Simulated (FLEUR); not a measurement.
# Fixed-spin-moment curve of HfCo with FLEUR, part 2 of 2

Wanted: E(M) for HfCo, with its minima.

FLEUR MaX-R8.1; PBE; all-electron FLAPW, Dirac cores, scalar-relativistic bands.

So far, magnetization (μB): step 2 (unconstrained state) 0.781; step 4 (with continued, fixed moment 0.863 μB a cell) 0.863.

**5. Moment fixed at 0.69 μB**

inp.xml reads:

```
<?xml version="1.0" encoding="UTF-8" standalone="no"?>
<fleurInput fleurInputVersion="0.39">
   <comment>
      HfCo
   </comment>
   <calculationSetup>
      <cutoffs Kmax="3.6" Gmax="10.8" GmaxXC="10.8" numbands="0"/>
      <scfLoop itmax="120" minDistance="0.00002" maxIterBroyd="15" imix="Anderson" alpha="0.05" precondParam="0.0" spinf="2.0" sdNocoIR="T"/>
      <coreElectrons ctail="T" frcor="F" kcrel="0" coretail_lmax="0"/>
      <xcFunctional name="pbe" relativisticCorrections="F"/>
      <magnetism jspins="2" fixed_moment="0.69"/>
      <soc l_soc="F" theta="0.0" phi="0.0" spav="F"/>
      <expertModes spex="0" secvar="F"/>
      <geometryOptimization l_f="F" forcealpha="1.0" forcemix="BFGS" epsdisp="0.00001" epsforce="0.00001"/>
      <ldaU l_linMix="F" mixParam="0.05" spinf="1.0"/>
   </calculationSetup>
   <cell>
      <bzIntegration valenceElectrons="43.0" mode="hist" fermiSmearingEnergy="0.00183747">
         <kPointListSelection listName="default-1"/>
         <xi:include xmlns:xi="http://www.w3.org/2001/XInclude" href="kpts.xml"> </xi:include>
      </bzIntegration>
      <xi:include xmlns:xi="http://www.w3.org/2001/XInclude" href="sym.xml"> </xi:include>
      <bulkLattice scale="1.0">
         <bravaisMatrix>
            <row-1>    5.9790934582343995     0.0000000000000000     0.0000000000000000</row-1>
            <row-2>    0.0000000000000000     5.9790934582343995     0.0000000000000000</row-2>
            <row-3>    0.0000000000000000     0.0000000000000000     5.9790934582343995</row-3>
         </bravaisMatrix>
      </bulkLattice>
   </cell>
   <atomSpecies>
      <species name="Hafnium (Hf)" element="Hf" atomicNumber="72">
         <mtSphere radius="2.52" gridPoints="833" logIncrement="0.016"/>
         <atomicCutoffs lmax="10" lnonsphr="8"/>
         <electronConfig flipSpins="F">
            <coreConfig>(1s1/2) (2s1/2) (2p1/2) (2p3/2) (3s1/2) (3p1/2) (3p3/2) (4s1/2) (3d3/2) (3d5/2) (4p1/2) (4p3/2) (4d3/2) (4d5/2)</coreConfig>
            <valenceConfig>(5s1/2) (5p1/2) (5p3/2) (6s1/2) (4f5/2) (4f7/2) (5d3/2) (5d5/2)</valenceConfig>
            <stateOccupation state="(5d3/2)" spinUp="0.400000" spinDown="0.400000"/>
            <stateOccupation state="(5d5/2)" spinUp="0.600000" spinDown="0.600000"/>
         </electronConfig>
         <energyParameters s="6" p="6" d="5" f="5"/>
         <lo type="SCLO" l="0" n="5" eDeriv="0"/>
         <lo type="SCLO" l="1" n="5" eDeriv="0"/>
         <lo type="SCLO" l="3" n="4" eDeriv="0"/>
      </species>
      <species name="Cobalt (Co2.000" element="Co" atomicNumber="27">
         <mtSphere radius="2.52" gridPoints="833" logIncrement="0.015"/>
         <atomicCutoffs lmax="10" lnonsphr="8"/>
         <electronConfig flipSpins="F">
            <coreConfig>(1s1/2) (2s1/2) (2p1/2) (2p3/2)</coreConfig>
            <valenceConfig>(3s1/2) (3p1/2) (3p3/2) (4s1/2) (3d3/2) (3d5/2)</valenceConfig>
            <stateOccupation state="(3d3/2)" spinUp="1.5" spinDown="1.3"/>
            <stateOccupation state="(3d5/2)" spinUp="3.0" spinDown="1.2"/>
         </electronConfig>
         <energyParameters s="4" p="4" d="3" f="4"/>
         <lo type="SCLO" l="0" n="3" eDeriv="0"/>
         <lo type="SCLO" l="1" n="3" eDeriv="0"/>
      </species>
   </atomSpecies>
   <atomGroups>
      <atomGroup species="Hafnium (Hf)">
         <relPos label="                   1">1.000/2.000 1.000/2.000 1.000/2.000</relPos>
         <force calculate="T" relaxXYZ="TTT"/>
      </atomGroup>
      <atomGroup species="Cobalt (Co2.000">
         <relPos label="                   2">.0000000000 .0000000000 .0000000000</relPos>
         <force calculate="T" relaxXYZ="TTT"/>
      </atomGroup>
   </atomGroups>
   <output dos="F" band="F" slice="F">
      <bandDOS minEnergy="-.5*Htr" maxEnergy="0.5*Htr" sigma="0.015" storeEVData="T"/>
      <plotting iplot="0" polar="F">
         <plot TwoD="T" vec1="  1.0  0.0  0.0" vec2="  0.0  1.0  0.0" vec3="  0.0  0.0  1.0" zero="  0.0  0.0  0.0" file="plot"/>
      </plotting>
      <moessbauerParams electricFieldGradient="F" isomerShift="F" coreHyperfine="F" valenceHyperfine="F"/>
   </output>
</fleurInput>
```

Started as:

```sh
$ OMP_NUM_THREADS=1 mpirun -n 4 fleur_MPI > fleur.log
```

Output:

```text
[banner, memory and clock lines left out]
Welcome to FLEUR        (www.flapw.de)
      MaX-Release 8.1          (www.max-centre.eu)

 ========== k-point set info ==========
 Selected k-point list: default-1
 k-point list type: mesh
 10 x 10 x 10
 Number of k points: 56

 [... set-up left out ...]
 Iteration:     1   Distance:       1.33196381 me/bohr^3
 Iteration:     2   Distance:       1.21692887 me/bohr^3
 Iteration:     3   Distance:       1.05845404 me/bohr^3
 Iteration:     4   Distance:       0.14747220 me/bohr^3
 Iteration:     5   Distance:       0.16402835 me/bohr^3
[...]
<sumOfEigenvalues value="   -10027.6950171917">
               <coreElectrons value="-10006.9360887480"/>
               <valenceElectrons value="-20.7589284437"/>
            </sumOfEigenvalues>
         [... left out ...]
            <freeEnergy value="-16491.3392849009"/>
            <extrapolationTo0K value="-16491.3390092258"/>
         </totalEnergy>
         <densityConvergence units="me/bohr^3">
            <chargeDensity spin="1" distance="0.0000067417"/>
            <chargeDensity spin="2" distance="0.0000103924"/>
            <overallChargeDensity distance="0.0000123338"/>
            <spinDensity distance="0.0000124411"/>
         </densityConvergence>
      </iteration>
```

The job ended after 10 s (4 MPI ranks of AMD EPYC 9R45, shared host; peak memory 0.27 GiB; 41 s of CPU time).

Numbers from this step:

- magnetization: 0.69 μB

Its energy lies +2.0 meV a cell from the free run's.

**6. Moment fixed at 1.036 μB**

inp.xml: that of step 5 with these lines changed.

```diff
@@ -10,3 +10,3 @@
       <xcFunctional name="pbe" relativisticCorrections="F"/>
-      <magnetism jspins="2" fixed_moment="0.69"/>
+      <magnetism jspins="2" fixed_moment="1.036"/>
       <soc l_soc="F" theta="0.0" phi="0.0" spav="F"/>
```

Output:

```text
[banner, memory and clock lines left out]
Welcome to FLEUR        (www.flapw.de)
      MaX-Release 8.1          (www.max-centre.eu)

 ========== k-point set info ==========
 Selected k-point list: default-1
 k-point list type: mesh
 10 x 10 x 10
 Number of k points: 56

 [... set-up left out ...]
 Iteration:     1   Distance:       3.53906051 me/bohr^3
 Iteration:     2   Distance:       3.29317343 me/bohr^3
 Iteration:     3   Distance:       2.80232900 me/bohr^3
 Iteration:     4   Distance:       0.35525812 me/bohr^3
 Iteration:     5   Distance:       0.46388234 me/bohr^3
[...]
<sumOfEigenvalues value="   -10027.6555408705">
               <coreElectrons value="-10006.8820620466"/>
               <valenceElectrons value="-20.7734788239"/>
            </sumOfEigenvalues>
         [... left out ...]
            <freeEnergy value="-16491.3389531122"/>
            <extrapolationTo0K value="-16491.3387537569"/>
         </totalEnergy>
         <densityConvergence units="me/bohr^3">
            <chargeDensity spin="1" distance="0.0000015501"/>
            <chargeDensity spin="2" distance="0.0000018926"/>
            <overallChargeDensity distance="0.0000025019"/>
            <spinDensity distance="0.0000023896"/>
         </densityConvergence>
      </iteration>
```

Run time: 12 s. Hardware: 4 MPI ranks; peak memory 0.27 GiB.

Read from the output:

```yaml
magnetization: 1.036 μB
```

Its energy lies +11.0 meV a cell from the free run's.

**7. All moments**

The other moments were run in the same way.

The energy over the lowest by total spin moment:

| total spin moment (μB a cell) | energy over the lowest (meV a cell) |
| --- | --- |
| 0.000 | 42.4 |
| 0.173 | 38.4 |
| 0.345 | 27.5 |
| 0.518 | 13.0 |
| 0.690 | 2.01 |
| 0.781 | 0 |
| 0.863 | 0.698 |
| 1.036 | 11.0 |
| 1.208 | 56.5 |
| 1.381 | 130 |

The moment, largest sphere moment by total spin moment:

| total spin moment (μB a cell) | moment, largest sphere moment (μB) |
| --- | --- |
| 0.000 | 0 |
| 0.173 | 0.245 |
| 0.345 | 0.481 |
| 0.518 | 0.684 |
| 0.690 | 0.845 |
| 0.781 | 0.919 |
| 0.863 | 0.984 |
| 1.036 | 1.10 |
| 1.208 | 1.18 |
| 1.381 | 1.27 |

**8. Summary of results**

| Item | Value |
| --- | --- |
| moment of the free run | 0.781 μB a cell |
| moment of the lowest point | 0.781 μB a cell |
| energy of the spinless run | 42.4 meV a cell over the lowest |

What this shows: The lowest point lies 42.4 meV a cell under the spinless run, in free energy at a smearing of 0.05 eV. The point at zero is the spinless run. Opposed orders, which also have no total moment, were not run.

[Logs and program files are shortened in this print: banners, set-up blocks, solver, clock and traceback lines can be left out without a mark of their own.]

[Logs are printed without paths, hosts, clocks, repeated set-up lines and the standing remarks that a program may print on its own settings, such as how far it seeks lower states.]

[Hosts, paths, dates, database ids (printed as entryN), source tags and the programs' standing remarks are cut or masked in the printed files.]

[Where a cell is said to come from a database of computed structures, the database is the Materials Project.]
